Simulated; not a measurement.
# Magnetic state of TiCrCuS4 from several starts

Aim: find out whether TiCrCuS4 carries moments, and which collinear order costs least.

Program: an electronic-structure code. Level of theory: LDA with U = 2.8 eV on Cr d, U = 4.8 eV on Cu d and U = 2.4 eV on Ti d; plane-wave spin-polarised DFT, collinear, default PAW files, self-consistent single point. Results are calculated unless marked as measured.

Most raw output is cut from this account.

## 1. The starting structure

Symmetry: P2/m, No. 10, monoclinic system. The conventional cell has a = 5.855 Å, b = 3.456 Å, c = 5.902 Å, α = 90.00°, β = 92.63°, γ = 90.00°. Nearest to Ti lie 6 S at 2.43 Å. Nearest to Cr lie 6 S at 2.40 to 2.42 Å. Nearest to Cu lie 6 S at 2.39 to 2.55 Å. S has 1 Cu at 2.39 Å and 1 Cr at 2.40 Å and 2 Ti at 2.43 Å nearest. Nearest to S lie 2 Cr at 2.42 Å and 1 Ti at 2.43 Å and 2 Cu at 2.55 Å. Farther neighbours and most contacts between anions are not listed.

Structure file:

```cif
data_structure
_symmetry_space_group_name_H-M 'P2/m'
_symmetry_Int_Tables_number 10
_cell_length_a 5.8553
_cell_length_b 3.4560
_cell_length_c 5.9018
_cell_angle_alpha 90.000
_cell_angle_beta 92.626
_cell_angle_gamma 90.000
_cell_volume 119.30
loop_
_atom_site_label
_atom_site_type_symbol
_atom_site_symmetry_multiplicity
_atom_site_Wyckoff_symbol
_atom_site_fract_x
_atom_site_fract_y
_atom_site_fract_z
_atom_site_occupancy
Ti1 Ti 1 e 0.50000 0.50000 0.00000 1
Cr1 Cr 1 a 0.00000 0.00000 0.00000 1
Cu1 Cu 1 c 0.00000 0.00000 0.50000 1
S1 S 2 m 0.67783 0.00000 0.23732 1
S2 S 2 n 0.17120 0.50000 0.23803 1
```

## 2. Start 1: ferro +++

The first start has every moment pointing the same way.

The input, input.yaml:

```yaml
crystal:
  lattice:
    - [5.855299656, 0.0, 0.0]
    - [0.0, 3.4559735594, 0.0]
    - [-0.2703599936, 0.0, 5.8956261049]
  atoms:
    - { symbol: Ti, position: [0.5, 0.5, 0.0], spin: 1.0 }
    - { symbol: Cr, position: [0.0, 0.0, 0.0], spin: 3.0 }
    - { symbol: Cu, position: [0.0, 0.0, 0.5], spin: 1.0 }
    - { symbol: S, position: [0.67783, 0.0, 0.237319] }
    - { symbol: S, position: [0.171203, 0.5, 0.238032] }
    - { symbol: S, position: [0.828797, 0.5, 0.761968] }
    - { symbol: S, position: [0.32217, 0.0, 0.762681] }
magnetization:
  spin_polarized: true
kpoints:
  mp_grid: { grid: [6, 8, 6] }
hamiltonian:
  xc: lda
  hubbard:
    sites:
      - { species: Cr, l: d, u_eff: 2.8 }
      - { species: Cu, l: d, u_eff: 4.8 }
      - { species: Ti, l: d, u_eff: 2.4 }
    projectors: ortho-atomic
scf:
  occupations: { method: fermi_dirac, width: 0.1 }
checkpoint:
  write: ground.run
  compress: false
  write_wavefunctions: false
  write_every: 100000
output:
  write_density: true
  write_potential: true
  elf: true
  volumetric_format: npy
```

Launch:

```bash
$ dft run input.yaml --threads 4 --pin off --max-ram 8192MiB --backend cpu --events-out ev --progress --plain --runs-dir out
```

Run time: 27 s. Hardware: 4 threads of Arm Neoverse V2, shared host; peak memory 1.1 GiB.

Site moment by atom:

```tsv
atom	site moment (μB)
Ti1	0.02
Cr2	2.79
Cu3	0.00
S4	-0.03
S5	-0.06
S6	-0.06
S7	-0.03
```

The run ends ferromagnetic, with moments up to 2.79 μB; some typed moments fell under 0.15 μB.

Spin density in the ac plane at fractional y = 0.000, with atoms of Cr and Cu and S within 0.2 Å of it.

Values in e/Å³, 16 rows by 16 columns, each cell a mean:
```
2.8 0.9 0.1 0.0 0.0 0.0 0.0 0.0 0.0 0.0 0.0 0.0 0.0 0.2 0.8 2.1
0.9 0.2 0.0 0.0 0.0 0.0 0.0 0.0 0.0 0.0 0.0 0.0 0.0 0.1 0.3 0.7
0.2 0.1 0.0 0.0 0.0 0.0 0.0 0.0 0.0 0.0 0.0 0.0 0.0 0.0 0.1 0.2
0.0 0.0 0.0 0.0 0.0 0.0 0.0 0.0 0.0 0.0 0.0 0.0 0.0 0.0 0.0 0.0
0.0 0.0 0.0 0.0 0.0 0.0 0.0 0.0 0.0 0.0 0.0 0.0 0.0 0.0 0.0 0.0
0.0 0.0 0.0 0.0 0.0 0.0 0.0 0.0 0.0 0.0 0.0 0.0 0.0 0.0 0.0 0.0
0.0 0.0 0.0 0.0 0.0 0.0 0.0 0.0 0.0 0.0 0.0 0.0 0.0 0.0 0.0 0.0
0.0 0.0 0.0 0.0 0.0 0.0 0.0 0.0 0.0 0.0 0.0 0.0 0.0 0.0 0.0 0.0
0.0 0.0 0.0 0.0 0.0 0.0 0.0 0.0 0.0 0.0 0.0 0.0 0.0 0.0 0.0 0.0
0.0 0.0 0.0 0.0 0.0 0.0 0.0 0.0 0.0 0.0 0.0 0.0 0.0 0.0 0.0 0.0
0.0 0.0 0.0 0.0 0.0 0.0 0.0 0.0 0.0 0.0 0.0 0.0 0.0 0.0 0.0 0.0
0.0 0.0 0.0 0.0 0.0 0.0 0.0 0.0 0.0 0.0 0.0 0.0 0.0 0.0 0.0 0.0
0.1 0.1 0.0 0.0 0.0 0.0 0.0 0.0 0.0 0.0 0.0 0.0 0.0 0.0 0.0 0.1
0.5 0.2 0.1 0.0 0.0 0.0 0.0 0.0 0.0 0.0 0.0 0.0 0.0 0.0 0.1 0.3
1.8 0.9 0.3 0.1 0.0 0.0 0.0 0.0 0.0 0.0 0.0 0.0 0.0 0.0 0.1 1.0
4.0 1.8 0.4 0.1 0.0 0.0 0.0 0.0 0.0 0.0 0.0 0.0 0.0 0.1 0.7 2.7
```
Columns run along a (5.9 Å), rows up along c (5.9 Å). Atoms in or near the plane, at fractional coordinates: Cr at (0.00, 0.00), Cu at (0.00, 0.50), S at (0.68, 0.24), S at (0.32, 0.76).

Valence density in the ac plane at fractional y = 0.000, with atoms of Cr and Cu and S within 0.2 Å of it. It is the smooth field of the valence electrons, not physical close to the nuclei.

Values in e/Å³, 16 rows by 16 columns, each cell a mean:
```
13  5  1  0  0  0  0  0  0  0  0  0  0  0  2 10
 3  1  0  1  1  1  1  1  0  0  0  0  0  0  1  2
 0  0  0  1  1  1  1  1  0  0  0  0  0  0  0  0
 0  0  1  1  1  0  1  1  0  0  0  0  0  0  0  0
 0  0  0  1  1  1  1  1  0  0  0  0  0  0  0  0
 1  1  0  1  1  1  1  0  0  0  0  0  0  0  0  1
13  4  1  0  0  0  0  0  0  0  0  0  0  0  1  7
52 13  1  0  0  0  0  0  0  0  0  0  0  0  4 29
29  7  1  0  0  0  0  0  0  0  0  0  0  0  3 18
 3  1  0  0  0  0  0  0  0  0  1  1  1  0  1  3
 0  0  0  0  0  0  0  0  0  1  1  1  1  1  0  0
 0  0  0  0  0  0  0  0  1  1  1  1  1  1  0  0
 0  0  0  0  0  0  0  0  1  1  1  1  1  1  0  0
 1  1  0  0  0  0  0  0  0  1  1  1  1  1  0  1
 8  4  1  0  0  0  0  0  0  0  1  1  1  0  1  5
19  8  1  0  0  0  0  0  0  0  0  0  0  0  3 13
```
Columns run along a (5.9 Å), rows up along c (5.9 Å). Atoms in or near the plane, at fractional coordinates: Cr at (0.00, 0.00), Cu at (0.00, 0.50), S at (0.68, 0.24), S at (0.32, 0.76).

ELF in the ac plane at fractional y = 0.000, with atoms of Cr and Cu and S within 0.2 Å of it. It is the smooth field of the valence electrons, not physical close to the nuclei.

Ten even steps from '0' (0.02) to '9' (0.93), each cell a mean:
```
9623676521111158
5237888751000125
1268636862000111
1378304872000111
1268647861000011
1137999850000111
4214788610000113
9411343100111127
7311000015764125
2110000168998312
1110000389878721
1110000487216851
1110000487217851
3211000478678722
8621001257787326
9831232224553159
```
Columns run along a (5.9 Å), rows up along c (5.9 Å). Atoms in or near the plane, at fractional coordinates: Cr at (0.00, 0.00), Cu at (0.00, 0.50), S at (0.68, 0.24), S at (0.32, 0.76).

## 3. Run 2 (ferri ++−)

Opposed moments come next; the k mesh has the same density, so that energies compare.

To compare like with like, the orbital state of the lowest run so far is carried over.

The input, input.yaml:

```yaml
crystal:
  lattice:
    - [5.855299656, 0.0, 0.0]
    - [0.0, 3.4559735594, 0.0]
    - [-0.2703599936, 0.0, 5.8956261049]
  atoms:
    - { symbol: Ti, position: [0.5, 0.5, 0.0], spin: 1.0 }
    - { symbol: Cr, position: [0.0, 0.0, 0.0], spin: 3.0 }
    - { symbol: Cu, position: [0.0, 0.0, 0.5], spin: -1.0 }
    - { symbol: S, position: [0.67783, 0.0, 0.237319] }
    - { symbol: S, position: [0.171203, 0.5, 0.238032] }
    - { symbol: S, position: [0.828797, 0.5, 0.761968] }
    - { symbol: S, position: [0.32217, 0.0, 0.762681] }
magnetization:
  spin_polarized: true
kpoints:
  mp_grid: { grid: [6, 8, 6] }
hamiltonian:
  xc: lda
  hubbard:
    occupation_matrices:
      a0_more:
        matrix:
          - [0.1675, -0.0106, 0.0, 0.0189, 0.0]
          - [-0.0106, 0.3373, 0.0, 0.0831, 0.0]
          - [0.0, 0.0, 0.3398, 0.0, -0.097]
          - [0.0189, 0.0831, 0.0, 0.251, 0.0]
          - [0.0, 0.0, -0.097, 0.0, 0.2306]
      a0_less:
        matrix:
          - [0.1613, -0.0083, 0.0, 0.0081, 0.0]
          - [-0.0083, 0.3258, 0.0, 0.0836, 0.0]
          - [0.0, 0.0, 0.3182, 0.0, -0.0884]
          - [0.0081, 0.0836, 0.0, 0.2514, 0.0]
          - [0.0, 0.0, -0.0884, 0.0, 0.2473]
      a1_more:
        matrix:
          - [0.9785, 0.0082, 0.0, 0.0082, 0.0]
          - [0.0082, 0.6889, 0.0, -0.2096, 0.0]
          - [0.0, 0.0, 0.6629, 0.0, 0.213]
          - [0.0082, -0.2096, 0.0, 0.8335, 0.0]
          - [0.0, 0.0, 0.213, 0.0, 0.8307]
      a1_less:
        matrix:
          - [0.0918, -0.0002, 0.0, -0.0029, 0.0]
          - [-0.0002, 0.2259, 0.0, 0.0987, 0.0]
          - [0.0, 0.0, 0.2286, 0.0, -0.0879]
          - [-0.0029, 0.0987, 0.0, 0.1566, 0.0]
          - [0.0, 0.0, -0.0879, 0.0, 0.1474]
      a2_more:
        matrix:
          - [0.9942, 0.0039, 0.0, -0.0006, 0.0]
          - [0.0039, 0.9654, 0.0, 0.0119, 0.0]
          - [0.0, 0.0, 0.9835, 0.0, -0.0052]
          - [-0.0006, 0.0119, 0.0, 0.9874, 0.0]
          - [0.0, 0.0, -0.0052, 0.0, 0.9876]
      a2_less:
        matrix:
          - [0.9852, 0.0007, 0.0, 0.0001, 0.0]
          - [0.0007, 0.9728, 0.0, 0.0126, 0.0]
          - [0.0, 0.0, 0.9853, 0.0, -0.0047]
          - [0.0001, 0.0126, 0.0, 0.9861, 0.0]
          - [0.0, 0.0, -0.0047, 0.0, 0.9887]
    sites:
      - { site: 0, l: d, u_eff: 2.4, starting_ns: [{ spin: up, occupation_matrix: a0_more }, { spin: down, occupation_matrix: a0_less }] }
      - { site: 1, l: d, u_eff: 2.8, starting_ns: [{ spin: up, occupation_matrix: a1_more }, { spin: down, occupation_matrix: a1_less }] }
      - { site: 2, l: d, u_eff: 4.8, starting_ns: [{ spin: up, occupation_matrix: a2_less }, { spin: down, occupation_matrix: a2_more }] }
    projectors: ortho-atomic
scf:
  occupations: { method: fermi_dirac, width: 0.1 }
  lower_state_search: "off"
checkpoint:
  write: ground.run
  compress: false
  write_wavefunctions: false
  write_every: 100000
```

It took 23 s on 4 threads; peak memory 1.1 GiB; 91 s of CPU time.

Site moment by atom:

```tsv
atom	site moment (μB)
Ti1	0.02
Cr2	2.79
Cu3	0.00
S4	-0.03
S5	-0.06
S6	-0.06
S7	-0.03
```

The run ends ferromagnetic, with moments up to 2.79 μB; some typed moments fell under 0.15 μB.

## 4. Order 3, typed as antiferro q=(1/2,0,1/2) +−+−+−

Wavevectors q are in fractions of the reciprocal vectors of the first cell as typed.

To compare like with like, the orbital state of the lowest run so far is carried over.

This order needs a doubled cell of 14 atoms.

Edit input.yaml of step 3 so:

```diff
@@ -2,13 +2,20 @@
   lattice:
-    - [5.855299656, 0.0, 0.0]
+    - [11.710599312, 0.0, 0.0]
     - [0.0, 3.4559735594, 0.0]
-    - [-0.2703599936, 0.0, 5.8956261049]
+    - [5.5849396624, 0.0, 5.8956261049]
   atoms:
-    - { symbol: Ti, position: [0.5, 0.5, 0.0], spin: 1.0 }
+    - { symbol: Ti, position: [0.25, 0.5, 0.0], spin: 1.0 }
+    - { symbol: Ti, position: [0.75, 0.5, 0.0], spin: -1.0 }
     - { symbol: Cr, position: [0.0, 0.0, 0.0], spin: 3.0 }
-    - { symbol: Cu, position: [0.0, 0.0, 0.5], spin: -1.0 }
-    - { symbol: S, position: [0.67783, 0.0, 0.237319] }
-    - { symbol: S, position: [0.171203, 0.5, 0.238032] }
-    - { symbol: S, position: [0.828797, 0.5, 0.761968] }
-    - { symbol: S, position: [0.32217, 0.0, 0.762681] }
+    - { symbol: Cr, position: [0.5, 0.0, 0.0], spin: -3.0 }
+    - { symbol: Cu, position: [0.75, 0.0, 0.5], spin: 1.0 }
+    - { symbol: Cu, position: [0.25, 0.0, 0.5], spin: -1.0 }
+    - { symbol: S, position: [0.2202555, 0.0, 0.237319] }
+    - { symbol: S, position: [0.7202555, 0.0, 0.237319] }
+    - { symbol: S, position: [0.9665855, 0.5, 0.238032] }
+    - { symbol: S, position: [0.4665855, 0.5, 0.238032] }
+    - { symbol: S, position: [0.0334145, 0.5, 0.761968] }
+    - { symbol: S, position: [0.5334145, 0.5, 0.761968] }
+    - { symbol: S, position: [0.7797445, 0.0, 0.762681] }
+    - { symbol: S, position: [0.2797445, 0.0, 0.762681] }
 magnetization:
@@ -16,3 +23,3 @@
 kpoints:
-  mp_grid: { grid: [6, 8, 6] }
+  mp_grid: { grid: [3, 8, 6] }
 hamiltonian:
@@ -65,4 +72,7 @@
       - { site: 0, l: d, u_eff: 2.4, starting_ns: [{ spin: up, occupation_matrix: a0_more }, { spin: down, occupation_matrix: a0_less }] }
-      - { site: 1, l: d, u_eff: 2.8, starting_ns: [{ spin: up, occupation_matrix: a1_more }, { spin: down, occupation_matrix: a1_less }] }
-      - { site: 2, l: d, u_eff: 4.8, starting_ns: [{ spin: up, occupation_matrix: a2_less }, { spin: down, occupation_matrix: a2_more }] }
+      - { site: 1, l: d, u_eff: 2.4, starting_ns: [{ spin: up, occupation_matrix: a0_less }, { spin: down, occupation_matrix: a0_more }] }
+      - { site: 2, l: d, u_eff: 2.8, starting_ns: [{ spin: up, occupation_matrix: a1_more }, { spin: down, occupation_matrix: a1_less }] }
+      - { site: 3, l: d, u_eff: 2.8, starting_ns: [{ spin: up, occupation_matrix: a1_less }, { spin: down, occupation_matrix: a1_more }] }
+      - { site: 4, l: d, u_eff: 4.8, starting_ns: [{ spin: up, occupation_matrix: a2_more }, { spin: down, occupation_matrix: a2_less }] }
+      - { site: 5, l: d, u_eff: 4.8, starting_ns: [{ spin: up, occupation_matrix: a2_less }, { spin: down, occupation_matrix: a2_more }] }
     projectors: ortho-atomic
```

Run time: 50 s. Hardware: 4 threads; peak memory 1.9 GiB.

Site moment by atom:

```tsv
atom	site moment (μB)
Ti1	0.00
Ti2	0.00
Cr3	2.79
Cr4	-2.79
Cu5	0.00
Cu6	0.00
S7	0.03
S8	-0.03
S9	-0.07
S10	0.07
S11	-0.07
S12	0.07
S13	0.03
S14	-0.03
```

The run ends antiferromagnetic, with moments up to 2.79 μB; some typed moments fell under 0.15 μB, 1.49 meV an atom below the first run in free energy.

## 5. Order 4, typed as antiferro q=(1/2,1/2,0) +−+−−+

The density is converged from the given moments; the state reached depends on that start.

To compare like with like, the orbital state of the lowest run so far is carried over.

The cell is doubled to 14 atoms to hold this order.

This run holds the same structure in another cell (b 3.456 → 6.799 Å, c 8.121 → 5.902 Å, α 90.0 → 92.3°, β 46.6 → 92.6°, γ 90.0 → 30.6°).

The input, input.yaml:

```yaml
crystal:
  lattice:
    - [11.710599312, 0.0, 0.0]
    - [5.855299656, 3.4559735594, 0.0]
    - [-0.2703599936, 0.0, 5.8956261049]
  atoms:
    - { symbol: Ti, position: [0.0, 0.5, 0.0], spin: 1.0 }
    - { symbol: Ti, position: [0.5, 0.5, 0.0], spin: -1.0 }
    - { symbol: Cr, position: [0.0, 0.0, 0.0], spin: 3.0 }
    - { symbol: Cr, position: [0.5, 0.0, 0.0], spin: -3.0 }
    - { symbol: Cu, position: [0.0, 0.0, 0.5], spin: -1.0 }
    - { symbol: Cu, position: [0.5, 0.0, 0.5], spin: 1.0 }
    - { symbol: S, position: [0.338915, 0.0, 0.237319] }
    - { symbol: S, position: [0.838915, 0.0, 0.237319] }
    - { symbol: S, position: [0.8356015, 0.5, 0.238032] }
    - { symbol: S, position: [0.3356015, 0.5, 0.238032] }
    - { symbol: S, position: [0.1643985, 0.5, 0.761968] }
    - { symbol: S, position: [0.6643985, 0.5, 0.761968] }
    - { symbol: S, position: [0.161085, 0.0, 0.762681] }
    - { symbol: S, position: [0.661085, 0.0, 0.762681] }
magnetization:
  spin_polarized: true
kpoints:
  mp_grid: { grid: [5, 8, 5] }
hamiltonian:
  xc: lda
  hubbard:
    occupation_matrices:
      a0_more:
        matrix:
          - [0.1652, -0.0084, 0.0, 0.013, 0.0]
          - [-0.0084, 0.3312, 0.0, 0.0831, 0.0]
          - [0.0, 0.0, 0.3292, 0.0, -0.093]
          - [0.013, 0.0831, 0.0, 0.2509, 0.0]
          - [0.0, 0.0, -0.093, 0.0, 0.2387]
      a0_less:
        matrix:
          - [0.1652, -0.0084, 0.0, 0.0129, 0.0]
          - [-0.0084, 0.3312, 0.0, 0.0831, 0.0]
          - [0.0, 0.0, 0.3292, 0.0, -0.093]
          - [0.0129, 0.0831, 0.0, 0.2509, 0.0]
          - [0.0, 0.0, -0.093, 0.0, 0.2387]
      a1_more:
        matrix:
          - [0.9782, 0.0098, 0.0, 0.0098, 0.0]
          - [0.0098, 0.6907, 0.0, -0.2102, 0.0]
          - [0.0, 0.0, 0.6622, 0.0, 0.2125]
          - [0.0098, -0.2102, 0.0, 0.8315, 0.0]
          - [0.0, 0.0, 0.2125, 0.0, 0.8294]
      a1_less:
        matrix:
          - [0.0921, 0.0011, 0.0, -0.0031, 0.0]
          - [0.0011, 0.2267, 0.0, 0.0979, 0.0]
          - [0.0, 0.0, 0.23, 0.0, -0.0858]
          - [-0.0031, 0.0979, 0.0, 0.156, 0.0]
          - [0.0, 0.0, -0.0858, 0.0, 0.15]
      a2_more:
        matrix:
          - [0.9897, 0.0023, 0.0, -0.0002, 0.0]
          - [0.0023, 0.9694, 0.0, 0.0122, 0.0]
          - [0.0, 0.0, 0.9842, 0.0, -0.005]
          - [-0.0002, 0.0122, 0.0, 0.9867, 0.0]
          - [0.0, 0.0, -0.005, 0.0, 0.9881]
      a2_less:
        matrix:
          - [0.9897, 0.0023, 0.0, -0.0002, 0.0]
          - [0.0023, 0.9694, 0.0, 0.0122, 0.0]
          - [0.0, 0.0, 0.9842, 0.0, -0.005]
          - [-0.0002, 0.0122, 0.0, 0.9867, 0.0]
          - [0.0, 0.0, -0.005, 0.0, 0.9881]
    sites:
      - { site: 0, l: d, u_eff: 2.4, starting_ns: [{ spin: up, occupation_matrix: a0_more }, { spin: down, occupation_matrix: a0_less }] }
      - { site: 1, l: d, u_eff: 2.4, starting_ns: [{ spin: up, occupation_matrix: a0_less }, { spin: down, occupation_matrix: a0_more }] }
      - { site: 2, l: d, u_eff: 2.8, starting_ns: [{ spin: up, occupation_matrix: a1_more }, { spin: down, occupation_matrix: a1_less }] }
      - { site: 3, l: d, u_eff: 2.8, starting_ns: [{ spin: up, occupation_matrix: a1_less }, { spin: down, occupation_matrix: a1_more }] }
      - { site: 4, l: d, u_eff: 4.8, starting_ns: [{ spin: up, occupation_matrix: a2_less }, { spin: down, occupation_matrix: a2_more }] }
      - { site: 5, l: d, u_eff: 4.8, starting_ns: [{ spin: up, occupation_matrix: a2_more }, { spin: down, occupation_matrix: a2_less }] }
    projectors: ortho-atomic
scf:
  occupations: { method: fermi_dirac, width: 0.1 }
  lower_state_search: "off"
checkpoint:
  write: ground.run
  compress: false
  write_wavefunctions: false
  write_every: 100000
```

It took 55 s on 4 threads; peak memory 3.3 GiB; 3.6 min of CPU time.

The run ends antiferromagnetic, with moments up to 2.75 μB; some typed moments fell under 0.15 μB, 2.43 meV an atom above the first run in free energy.

## 6. Start 5: antiferro q=(1/2,0,1/2) +−+−−+

A self-consistent run from these starting moments shows which magnetic state they lead to.

The shells start from the occupation matrices of the lowest run so far, in the hope that the orders share one orbital state.

This order needs a doubled cell of 14 atoms.

input.yaml, the sections that differ from step 5:

```yaml
crystal:
  lattice:
    - [11.710599312, 0.0, 0.0]
    - [0.0, 3.4559735594, 0.0]
    - [5.5849396624, 0.0, 5.8956261049]
  atoms:
    - { symbol: Ti, position: [0.25, 0.5, 0.0], spin: 1.0 }
    - { symbol: Ti, position: [0.75, 0.5, 0.0], spin: -1.0 }
    - { symbol: Cr, position: [0.0, 0.0, 0.0], spin: 3.0 }
    - { symbol: Cr, position: [0.5, 0.0, 0.0], spin: -3.0 }
    - { symbol: Cu, position: [0.75, 0.0, 0.5], spin: -1.0 }
    - { symbol: Cu, position: [0.25, 0.0, 0.5], spin: 1.0 }
    - { symbol: S, position: [0.2202555, 0.0, 0.237319] }
    - { symbol: S, position: [0.7202555, 0.0, 0.237319] }
    - { symbol: S, position: [0.9665855, 0.5, 0.238032] }
    - { symbol: S, position: [0.4665855, 0.5, 0.238032] }
    - { symbol: S, position: [0.0334145, 0.5, 0.761968] }
    - { symbol: S, position: [0.5334145, 0.5, 0.761968] }
    - { symbol: S, position: [0.7797445, 0.0, 0.762681] }
    - { symbol: S, position: [0.2797445, 0.0, 0.762681] }
kpoints:
  mp_grid: { grid: [3, 8, 6] }
# magnetization, hamiltonian, scf, checkpoint: as in step 5
```

Elapsed: 49 s, on 4 threads; peak memory 1.9 GiB.

The run ends antiferromagnetic, with moments up to 2.79 μB; some typed moments fell under 0.15 μB, 1.49 meV an atom below the first run in free energy.

## 7. Start 6: antiferro q=(1/2,0,1/2) +−+−+−

The same order again, its shells started from the orbital state of the lowest run.

Edit input.yaml of step 6 so:

```diff
@@ -10,4 +10,4 @@
     - { symbol: Cr, position: [0.5, 0.0, 0.0], spin: -3.0 }
-    - { symbol: Cu, position: [0.75, 0.0, 0.5], spin: -1.0 }
-    - { symbol: Cu, position: [0.25, 0.0, 0.5], spin: 1.0 }
+    - { symbol: Cu, position: [0.75, 0.0, 0.5], spin: 1.0 }
+    - { symbol: Cu, position: [0.25, 0.0, 0.5], spin: -1.0 }
     - { symbol: S, position: [0.2202555, 0.0, 0.237319] }
@@ -75,4 +75,4 @@
       - { site: 3, l: d, u_eff: 2.8, starting_ns: [{ spin: up, occupation_matrix: a1_less }, { spin: down, occupation_matrix: a1_more }] }
-      - { site: 4, l: d, u_eff: 4.8, starting_ns: [{ spin: up, occupation_matrix: a2_less }, { spin: down, occupation_matrix: a2_more }] }
-      - { site: 5, l: d, u_eff: 4.8, starting_ns: [{ spin: up, occupation_matrix: a2_more }, { spin: down, occupation_matrix: a2_less }] }
+      - { site: 4, l: d, u_eff: 4.8, starting_ns: [{ spin: up, occupation_matrix: a2_more }, { spin: down, occupation_matrix: a2_less }] }
+      - { site: 5, l: d, u_eff: 4.8, starting_ns: [{ spin: up, occupation_matrix: a2_less }, { spin: down, occupation_matrix: a2_more }] }
     projectors: ortho-atomic
```

Run time: 51 s. Hardware: 4 threads; peak memory 1.9 GiB; 3.3 min of CPU time.

The run ends antiferromagnetic, with moments up to 2.79 μB; some typed moments fell under 0.15 μB, 1.49 meV an atom below the first run in free energy.

It ends on the same state as the earlier run of this order.

(Part 1 of 2 ends here.)

[Logs and program files are shortened in this print: banners, set-up blocks, solver, clock and traceback lines can be left out without a mark of their own.]

[Logs are printed without paths, hosts, clocks, repeated set-up lines and the standing remarks that a program may print on its own settings, such as how far it seeks lower states.]

[Hosts, paths, dates, database ids (printed as entryN), source tags and the programs' standing remarks are cut or masked in the printed files.]

[Where a cell is said to come from a database of computed structures, the database is the Materials Project.]
